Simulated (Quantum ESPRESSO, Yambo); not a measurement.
# NaCl (Fm-3m): G0W0 in Yambo against the screening cutoff

How does the gap of NaCl (Fm-3m) converge in the screening cutoff?

Main program and level: Yambo 5.3.0; PBE and many-body steps on it, plane waves.

The database entry behind the starting cell differs from later determinations by our own check (an axis about 0.4 % short against later determinations), so it need not match the best structure at ambient conditions.

### 1. The starting structure

Symmetry: Fm-3m, No. 225, cubic system. The conventional cell has a = 5.620 Å, b = 5.620 Å, c = 5.620 Å, α = 90.00°, β = 90.00°, γ = 90.00°. Nearest to Na lie 6 Cl at 2.81 Å. Cl has 6 Na at 2.81 Å nearest. Farther neighbours and most contacts between anions are not listed.

Structure file:

```xyz
2
Lattice="0.0000 2.8100 2.8100 2.8100 0.0000 2.8100 2.8100 2.8100 0.0000" Properties=species:S:1:pos:R:3 pbc="T T T"
Na    0.0000    0.0000    0.0000
Cl    2.8100    2.8100    2.8100
```

The cell and positions come from the Crystallography Open Database and are kept as given unless a step says otherwise.

### 2. 3.25 Ha

This step: Yambo 5.3.0; G0W0 on PBE, plane waves, norm-conserving pseudopotentials.

Now the one-shot GW correction: screening in the RPA, then the self-energy of the levels asked for.

The input, gw7.in:

```
HF_and_locXC
gw0
dyson
ppa
em1d
rim_cut
RandQpts= 1000000
RandGvec= 1 RL
EXXRLvcs= 76 Ry
VXCRLvcs= 304 Ry
Chimod= "HARTREE"
% BndsRnXp
 1 | 140 |
%
NGsBlkXp= 6.5 Ry
% LongDrXp
 1 | 1 | 1 |
%
% GbndRnge
 1 | 140 |
%
DysSolver= "n"
ExtendOut
PPAPntXp= 27.21138 eV
% QPkrange
 1 | 1 | 7 | 10 |
%
```

Command:

```sh
$ OMP_NUM_THREADS=1 mpirun -n 4 yambo -F gw7.in -J gw7 -C gw7 > gw7.log
```

Output:

```text
 Yambo, version 5.3.0

 [02] CORE Variables Setup
 =========================

  [... cell, symmetries and grids as in the set-up ...]

  [02.05] Energies & Occupations
  ==============================

  [X] === General ===
  [X] Electronic Temperature                        :  0.000000  0.000000 [eV K]
  [X] Bosonic    Temperature                        :  0.000000  0.000000 [eV K]
  [X] Finite Temperature mode                       : no
  [X] El. density                                   :  0.36055E+24 [cm-3]
  [X] Fermi Level                                   :  1.141321 [eV]

  [X] === Gaps and Widths ===
  [X] Conduction Band Min                           :  5.149762 [eV]
  [X] Valence Band Max                              :  0.000000 [eV]
  [X] Filled Bands                                  :   8
  [X] Empty Bands                                   :     9   531
  [X] Direct Gap                                    :  5.149762 [eV]
  [X] Direct Gap localized at k                     :  1
  [X] Indirect Gap                                  :  5.149762 [eV]
  [X] Indirect Gap between kpts                     :  1  1
  [X] Last valence band width                       :  0.763888 [eV]
  [X] 1st conduction band width                     :  3.695208 [eV]

 [03] Transferred momenta grid and indexing
 ==========================================

 IBZ Q-points                                      :   8
 BZ  Q-points                                      :   64

 K/Q-points units:
 rlu = crystal or reduced units; cc = cartesian coordinates; iku = interal k-units

 Q [1]          [rlu]:  0.000000  0.000000  0.000000
 Q [2]          [rlu]:  0.30764E-17  0.30764E-17  0.25000
 Q [3]          [rlu]: -0.61529E-17 -0.61529E-17 -0.50000
 Q [4]          [rlu]:  0.15802E-17  0.25000      0.25000
 Q [5]          [rlu]: -0.19398E-16  0.25000      0.50000
 Q [6]          [rlu]: -0.61529E-17  0.25000     -0.25000
 Q [7]          [rlu]: -0.31603E-17 -0.50000     -0.50000
 Q [8]          [rlu]:  0.250000 -0.500000 -0.250000

 [04] Coloumb potential Random Integration (RIM)
 ===============================================

  [04.01] RIM initialization
  ==========================

  * Diagonal components only detected *

  8 x (sBL volume)        :  0.103539 [a.u.]
  sBZ random points       :  1000000
  Points outside the sBZ  :   7968281
  RL volume               :  0.828312 [a.u.]
  Integrated volume       :  0.831609 [a.u.]

  [04.02] RIM integrals
  =====================

  Gamma point sphere radius             :  0.085176 [a.u.]
  Points outside the sphere             :   800476
  [Int_sBZ(q=0) 1/q^2]*(Vol_sBZ)^(-1/3) =:  7.776341
                                 should be <:  7.795600

  Summary of Coulomb integrals for non-metallic bands |Q|[au] RIM/Bare

  Q [1] 0.100000E-4 0.997530 * Q [2] 0.256180 1.067779
  Q [4] 0.295811 1.067204 * Q [6] 0.418340 1.030488
  Q [5] 0.490547 1.022568 * Q [3] 0.512360 1.021209
  Q [7] 0.591623 1.017560 * Q [8] 0.661454 1.014308

 [WARNING] [Xp] User bands 1-140 break level degeneracy

 [05] Dipoles
 ============

  [05.01] Setup: observables and procedures
  =========================================

 [06] Dynamic Dielectric Matrix (PPA)
 ====================================

 [WR./gw7//ndb.pp]---------------------------------------------------------------
  Brillouin Zone Q/K grids (IBZ/BZ)                :    8   64    8   64
  RL vectors                                       :   4111 [WF]
  Coulomb cutoff potential                         : none
  Electronic Temperature                           :  0.000000 [K]
  Bosonic    Temperature                           :  0.000000 [K]
  PPA    diel. fun.  energies                      : Perdew, Burke & Ernzerhof(X)+Perdew, Burke & Ernzerhof(C)
  wavefunctions                                    : Perdew, Burke & Ernzerhof(X)+Perdew, Burke & Ernzerhof(C)
  Global Gauge                                     : length
  X matrix size                                    :   89
  X band range                                     :    1  140
  X e/h energy range                               : -1.000000 -1.000000 [eV]
  X Time ordering                                  : R
  X Hxc Kernel                                     : HARTREE
  X Drude frequency                                :  0.000000  0.000000
  X poles                                          :  100.0000 [o/o]
  RL vectors in the sum                            :   4111
  [r,Vnl] included                                 : yes
  Field direction                                  :  0.577350E-5  0.577350E-5  0.577350E-5
  BZ energy Double Grid                            : no
  BZ energy DbGd points                            : 0
  BZ Q point size factor                           : -1.000000
  X Optical Averaged directions                    : none

 [07] Local Exchange-Correlation + Non-Local Fock
 ================================================

 [VXC] Plane waves :  26813
 [EXS] Plane waves :   3479

 QP @ state[ 1 ] K range:  1  1
 QP @ state[ 1 ] b range:   7  10

 [xc] Functional : Perdew, Burke & Ernzerhof(X)+Perdew, Burke & Ernzerhof(C)
 [xc] LIBXC used to calculate xc functional
  PP Number of Atomic Species                      :  2
  NLCC RL compoments                               :  26813
  PP Number of Atomic Species                      :  2
  NLCC RL compoments                               :  26813

 [xc] E_xc :  -9.855421 [Ha]
      E_xc :  -19.71084 [Ry]

  Local XC kind (lXC) : Perdew, Burke & Ernzerhof(X)+Perdew, Burke & Ernzerhof(C)
  Non-Local XC kind (nlXC) : Hartree-Fock

  Corrections @ K [1] :  [eV]
 <7|nlXC|7> = -18.89297  0.19451E-17 <7|lXC|7> = -14.49345  0.18880E-15
 <8|nlXC|8> = -18.89292 -0.29963E-17 <8|lXC|8> = -14.49345  0.18881E-15
 <9|nlXC|9> = -4.202671 -0.13826E-17 <9|lXC|9> = -8.177508 -0.50537E-19
 <10|nlXC|10> = -3.620018  0.15463E-18 <10|lXC|10> = -8.376304 -0.18328E-22

 [08] Dyson equation: Newton solver
 ==================================

  [08.01] G0W0 (W PPA)
  ====================

  [  GW  ] Bands range     :    1  140
  [GW/PPA] G damping       :  0.100000 [eV]

  QP @ state[ 1 ] K range:  1  1
  QP @ state[ 1 ] b range:   7  10

   Sc/G bands                                       :    1  140
   Sc/G damping                                     :  0.100000 ev
   Sc bands terminator                              : no
   Sx RL components                                 :   3479

   QP @ state[ 1 ] K range                          :  1  1
   QP @ state[ 1 ] b range                          :   7  10
   GF energies kind                                 : Perdew, Burke & Ernzerhof(X)+Perdew, Burke & Ernzerhof(C)
   GF WF`s kind                                     : Perdew, Burke & Ernzerhof(X)+Perdew, Burke & Ernzerhof(C)
   Xs energies kind                                 : Perdew, Burke & Ernzerhof(X)+Perdew, Burke & Ernzerhof(C)
   Xs WF`s kind                                     : Perdew, Burke & Ernzerhof(X)+Perdew, Burke & Ernzerhof(C)

 [11] Game Over & Game summary
```

It took 39 s on 4 MPI ranks of Arm Neoverse V1, shared host; peak memory 1.6 GiB; 2.6 min of CPU time.

This step gave:

```
G0W0 gap on the points computed              : 7.938 eV
starting gap on the mesh                     : 5.150 eV
k of the valence top                         : 0, 0, 0
k of the conduction bottom                   : 0, 0, 0
least direct G0W0 gap on the computed points : 7.938 eV
Z at the valence top                         : 0.8200
Z at the conduction bottom                   : 0.8693
```

The gap on the mesh goes from 5.15 eV to 7.94 eV, a correction of +2.79 eV.

### 3. 5.25 Ha

The input, gw8.in:

```
HF_and_locXC
gw0
dyson
ppa
em1d
rim_cut
RandQpts= 1000000
RandGvec= 1 RL
EXXRLvcs= 76 Ry
VXCRLvcs= 304 Ry
Chimod= "HARTREE"
% BndsRnXp
 1 | 140 |
%
NGsBlkXp= 10.5 Ry
% LongDrXp
 1 | 1 | 1 |
%
% GbndRnge
 1 | 140 |
%
DysSolver= "n"
ExtendOut
PPAPntXp= 27.21138 eV
% QPkrange
 1 | 1 | 7 | 10 |
%
```

Command:

```sh
$ OMP_NUM_THREADS=1 mpirun -n 4 yambo -F gw8.in -J gw8 -C gw8 > gw8.log
```

Output:

```text
 Yambo, version 5.3.0

 [02] CORE Variables Setup
 =========================

  [... cell, symmetries and grids as in the set-up ...]

  [02.05] Energies & Occupations
  ==============================

  [X] === General ===
  [X] Electronic Temperature                        :  0.000000  0.000000 [eV K]
  [X] Bosonic    Temperature                        :  0.000000  0.000000 [eV K]
  [X] Finite Temperature mode                       : no
  [X] El. density                                   :  0.36055E+24 [cm-3]
  [X] Fermi Level                                   :  1.141321 [eV]

  [X] === Gaps and Widths ===
  [X] Conduction Band Min                           :  5.149762 [eV]
  [X] Valence Band Max                              :  0.000000 [eV]
  [X] Filled Bands                                  :   8
  [X] Empty Bands                                   :     9   531
  [X] Direct Gap                                    :  5.149762 [eV]
  [X] Direct Gap localized at k                     :  1
  [X] Indirect Gap                                  :  5.149762 [eV]
  [X] Indirect Gap between kpts                     :  1  1
  [X] Last valence band width                       :  0.763888 [eV]
  [X] 1st conduction band width                     :  3.695208 [eV]

 [03] Transferred momenta grid and indexing
 ==========================================

 IBZ Q-points                                      :   8
 BZ  Q-points                                      :   64

 K/Q-points units:
 rlu = crystal or reduced units; cc = cartesian coordinates; iku = interal k-units

 Q [1]          [rlu]:  0.000000  0.000000  0.000000
 Q [2]          [rlu]:  0.30764E-17  0.30764E-17  0.25000
 Q [3]          [rlu]: -0.61529E-17 -0.61529E-17 -0.50000
[...]
================================================

 [VXC] Plane waves :  26813
 [EXS] Plane waves :   3479

 QP @ state[ 1 ] K range:  1  1
 QP @ state[ 1 ] b range:   7  10

 [xc] Functional : Perdew, Burke & Ernzerhof(X)+Perdew, Burke & Ernzerhof(C)
 [xc] LIBXC used to calculate xc functional
  PP Number of Atomic Species                      :  2
  NLCC RL compoments                               :  26813
  PP Number of Atomic Species                      :  2
  NLCC RL compoments                               :  26813

 [xc] E_xc :  -9.855421 [Ha]
      E_xc :  -19.71084 [Ry]

  Local XC kind (lXC) : Perdew, Burke & Ernzerhof(X)+Perdew, Burke & Ernzerhof(C)
  Non-Local XC kind (nlXC) : Hartree-Fock

  Corrections @ K [1] :  [eV]
 <7|nlXC|7> = -18.89297  0.19451E-17 <7|lXC|7> = -14.49345  0.18880E-15
 <8|nlXC|8> = -18.89292 -0.29963E-17 <8|lXC|8> = -14.49345  0.18881E-15
 <9|nlXC|9> = -4.202671 -0.13826E-17 <9|lXC|9> = -8.177508 -0.50537E-19
 <10|nlXC|10> = -3.620018  0.15463E-18 <10|lXC|10> = -8.376304 -0.18328E-22

 [08] Dyson equation: Newton solver
 ==================================

  [08.01] G0W0 (W PPA)
  ====================

  [  GW  ] Bands range     :    1  140
  [GW/PPA] G damping       :  0.100000 [eV]

  QP @ state[ 1 ] K range:  1  1
  QP @ state[ 1 ] b range:   7  10

   Sc/G bands                                       :    1  140
   Sc/G damping                                     :  0.100000 ev
   Sc bands terminator                              : no
   Sx RL components                                 :   3479

   QP @ state[ 1 ] K range                          :  1  1
   QP @ state[ 1 ] b range                          :   7  10
   GF energies kind                                 : Perdew, Burke & Ernzerhof(X)+Perdew, Burke & Ernzerhof(C)
   GF WF`s kind                                     : Perdew, Burke & Ernzerhof(X)+Perdew, Burke & Ernzerhof(C)
   Xs energies kind                                 : Perdew, Burke & Ernzerhof(X)+Perdew, Burke & Ernzerhof(C)
   Xs WF`s kind                                     : Perdew, Burke & Ernzerhof(X)+Perdew, Burke & Ernzerhof(C)

 [11] Game Over & Game summary
```

Run time: 54 s. Hardware: 4 MPI ranks; peak memory 1.6 GiB.

This step gave:

```yaml
g0w0_gap_on_the_points_computed: 8.066 eV
starting_gap_on_the_mesh: 5.150 eV
k_of_the_valence_top: 0, 0, 0
k_of_the_conduction_bottom: 0, 0, 0
least_direct_g0w0_gap_on_the_computed_points: 8.066 eV
z_at_the_valence_top: 0.8156
z_at_the_conduction_bottom: 0.8681
```

Against the run before, the gap moves by +0.127 eV.

### 4. 10.5 Ha

The input, gw9.in:

```
HF_and_locXC
gw0
dyson
ppa
em1d
rim_cut
RandQpts= 1000000
RandGvec= 1 RL
EXXRLvcs= 76 Ry
VXCRLvcs= 304 Ry
Chimod= "HARTREE"
% BndsRnXp
 1 | 140 |
%
NGsBlkXp= 21 Ry
% LongDrXp
 1 | 1 | 1 |
%
% GbndRnge
 1 | 140 |
%
DysSolver= "n"
ExtendOut
PPAPntXp= 27.21138 eV
% QPkrange
 1 | 1 | 7 | 10 |
%
```

Command:

```sh
$ OMP_NUM_THREADS=1 mpirun -n 4 yambo -F gw9.in -J gw9 -C gw9 > gw9.log
```

Output:

```text
 Yambo, version 5.3.0

 [02] CORE Variables Setup
 =========================

  [... cell, symmetries and grids as in the set-up ...]

  [02.05] Energies & Occupations
  ==============================

  [X] === General ===
  [X] Electronic Temperature                        :  0.000000  0.000000 [eV K]
  [X] Bosonic    Temperature                        :  0.000000  0.000000 [eV K]
  [X] Finite Temperature mode                       : no
  [X] El. density                                   :  0.36055E+24 [cm-3]
[...]
Sx RL components                                 :   3479

   QP @ state[ 1 ] K range                          :  1  1
   QP @ state[ 1 ] b range                          :   7  10
   GF energies kind                                 : Perdew, Burke & Ernzerhof(X)+Perdew, Burke & Ernzerhof(C)
   GF WF`s kind                                     : Perdew, Burke & Ernzerhof(X)+Perdew, Burke & Ernzerhof(C)
   Xs energies kind                                 : Perdew, Burke & Ernzerhof(X)+Perdew, Burke & Ernzerhof(C)
   Xs WF`s kind                                     : Perdew, Burke & Ernzerhof(X)+Perdew, Burke & Ernzerhof(C)

 [11] Game Over & Game summary
```

It took 3.9 min on 4 MPI ranks; peak memory 1.6 GiB.

Numbers from this step:

```yaml
g0w0_gap_on_the_points_computed: 8.103 eV
starting_gap_on_the_mesh: 5.150 eV
k_of_the_valence_top: 0, 0, 0
k_of_the_conduction_bottom: 0, 0, 0
least_direct_g0w0_gap_on_the_computed_points: 8.103 eV
```

Against the run before, the gap moves by +0.037 eV.

### 5. 13 Ha

The input, gw10.in:

```
HF_and_locXC
gw0
dyson
ppa
em1d
rim_cut
RandQpts= 1000000
RandGvec= 1 RL
EXXRLvcs= 76 Ry
VXCRLvcs= 304 Ry
Chimod= "HARTREE"
% BndsRnXp
 1 | 140 |
%
NGsBlkXp= 26 Ry
% LongDrXp
 1 | 1 | 1 |
%
% GbndRnge
 1 | 140 |
%
DysSolver= "n"
ExtendOut
PPAPntXp= 27.21138 eV
% QPkrange
 1 | 1 | 7 | 10 |
%
```

Command:

```sh
$ OMP_NUM_THREADS=1 mpirun -n 4 yambo -F gw10.in -J gw10 -C gw10 > gw10.log
```

Output:

```text
 Yambo, version 5.3.0

 [02] CORE Variables Setup
 =========================

  [... cell, symmetries and grids as in the set-up ...]

  [02.05] Energies & Occupations
  ==============================

  [X] === General ===
  [X] Electronic Temperature                        :  0.000000  0.000000 [eV K]
  [X] Bosonic    Temperature                        :  0.000000  0.000000 [eV K]
  [X] Finite Temperature mode                       : no
  [X] El. density                                   :  0.36055E+24 [cm-3]
[...]
Sx RL components                                 :   3479

   QP @ state[ 1 ] K range                          :  1  1
   QP @ state[ 1 ] b range                          :   7  10
   GF energies kind                                 : Perdew, Burke & Ernzerhof(X)+Perdew, Burke & Ernzerhof(C)
   GF WF`s kind                                     : Perdew, Burke & Ernzerhof(X)+Perdew, Burke & Ernzerhof(C)
   Xs energies kind                                 : Perdew, Burke & Ernzerhof(X)+Perdew, Burke & Ernzerhof(C)
   Xs WF`s kind                                     : Perdew, Burke & Ernzerhof(X)+Perdew, Burke & Ernzerhof(C)

 [11] Game Over & Game summary
```

Elapsed: 6.1 min, on 4 MPI ranks; peak memory 1.6 GiB; 24 min of CPU time.

Numbers from this step:

```yaml
g0w0_gap_on_the_points_computed: 8.108 eV
starting_gap_on_the_mesh: 5.150 eV
k_of_the_valence_top: 0, 0, 0
k_of_the_conduction_bottom: 0, 0, 0
least_direct_g0w0_gap_on_the_computed_points: 8.108 eV
```

Against the run before, the gap moves by +0.005 eV.

### 6. 16.25 Ha

The input, gw11.in:

```
HF_and_locXC
gw0
dyson
ppa
em1d
rim_cut
RandQpts= 1000000
RandGvec= 1 RL
EXXRLvcs= 76 Ry
VXCRLvcs= 304 Ry
Chimod= "HARTREE"
% BndsRnXp
 1 | 140 |
%
NGsBlkXp= 32.5 Ry
% LongDrXp
 1 | 1 | 1 |
%
% GbndRnge
 1 | 140 |
%
DysSolver= "n"
ExtendOut
PPAPntXp= 27.21138 eV
% QPkrange
 1 | 1 | 7 | 10 |
%
```

Command:

```sh
$ OMP_NUM_THREADS=1 mpirun -n 4 yambo -F gw11.in -J gw11 -C gw11 > gw11.log
```

Output:

```text
 Yambo, version 5.3.0

 [02] CORE Variables Setup
 =========================

  [... cell, symmetries and grids as in the set-up ...]

  [02.05] Energies & Occupations
  ==============================

  [X] === General ===
  [X] Electronic Temperature                        :  0.000000  0.000000 [eV K]
  [X] Bosonic    Temperature                        :  0.000000  0.000000 [eV K]
  [X] Finite Temperature mode                       : no
  [X] El. density                                   :  0.36055E+24 [cm-3]
[...]
Sx RL components                                 :   3479

   QP @ state[ 1 ] K range                          :  1  1
   QP @ state[ 1 ] b range                          :   7  10
   GF energies kind                                 : Perdew, Burke & Ernzerhof(X)+Perdew, Burke & Ernzerhof(C)
   GF WF`s kind                                     : Perdew, Burke & Ernzerhof(X)+Perdew, Burke & Ernzerhof(C)
   Xs energies kind                                 : Perdew, Burke & Ernzerhof(X)+Perdew, Burke & Ernzerhof(C)
   Xs WF`s kind                                     : Perdew, Burke & Ernzerhof(X)+Perdew, Burke & Ernzerhof(C)

 [11] Game Over & Game summary
```

Run time: 10 min. Hardware: 4 MPI ranks; peak memory 1.8 GiB.

This step gave:

- G0W0 gap on the points computed: 8.112 eV
- starting gap on the mesh: 5.150 eV
- k of the valence top: 0, 0, 0
- k of the conduction bottom: 0, 0, 0
- least direct G0W0 gap on the computed points: 8.112 eV

Against the run before, the gap moves by +0.004 eV.

### 7. Side by side

Times are wall times on 4 MPI ranks of Arm Neoverse V1, shared host, good to a factor of about two.

| run | mesh | bands | screening cutoff (eV) | DFT gap (eV) | gap on the mesh (eV) | direct (eV) | time |
| --- | --- | --- | --- | --- | --- | --- | --- |
| 3.25 Ha | 4×4×4 | 140 | 88.4 | 5.150 | 7.938 | 7.938 | 39 s |
| 5.25 Ha | 4×4×4 | 140 | 142.9 | 5.150 | 8.066 | 8.066 | 54 s |
| 10.5 Ha | 4×4×4 | 140 | 285.7 | 5.150 | 8.103 | 8.103 | 3.9 min |
| 13 Ha | 4×4×4 | 140 | 353.7 | 5.150 | 8.108 | 8.108 | 6.1 min |
| 16.25 Ha | 4×4×4 | 140 | 442.2 | 5.150 | 8.112 | 8.112 | 10 min |

### 8. What came out

| Item | Value |
| --- | --- |
| 3.25 Ha | 7.938 eV |
| 5.25 Ha | 8.066 eV |
| 10.5 Ha | 8.103 eV |
| 13 Ha | 8.108 eV |
| 16.25 Ha | 8.112 eV |
| known limits | not at the basis limit; coarse k mesh |

The setting moved: screening cutoff. From 3.25 Ha to 16.25 Ha the gap moves by +0.17 eV, for 16 times the time. It holds to 0.03 eV from 10.5 Ha on. Bands and screening cutoff are coupled, so a series along one setting does not show full convergence. Bands and cutoff are finite, so the gap is not at the basis limit. The miss can reach some tenths of an eV and take either sign; the mesh is an error of its own. In the G0W0 runs levels were corrected at 1 k point alone, so a gap called «on the mesh» is the least over those, and an edge elsewhere would be missed. The 4×4×4 mesh is coarse for this cell, which bears on the long-range parts of exchange and screening.

[Paths, hosts, dates, memory and timing lines, banners, echoed tables and standing remarks are left out of the program output.]

[Logs are printed without paths, hosts, clocks, repeated set-up lines and the standing remarks that a program may print on its own settings, such as how far it seeks lower states.]

[Runs of the session that timed out or met a known fault of the program may be left out.]

[Hosts, paths, dates, database ids (printed as entryN), source tags and the programs' standing remarks are cut or masked in the printed files.]

[This study's Quantum ESPRESSO runs used version 7.5.]
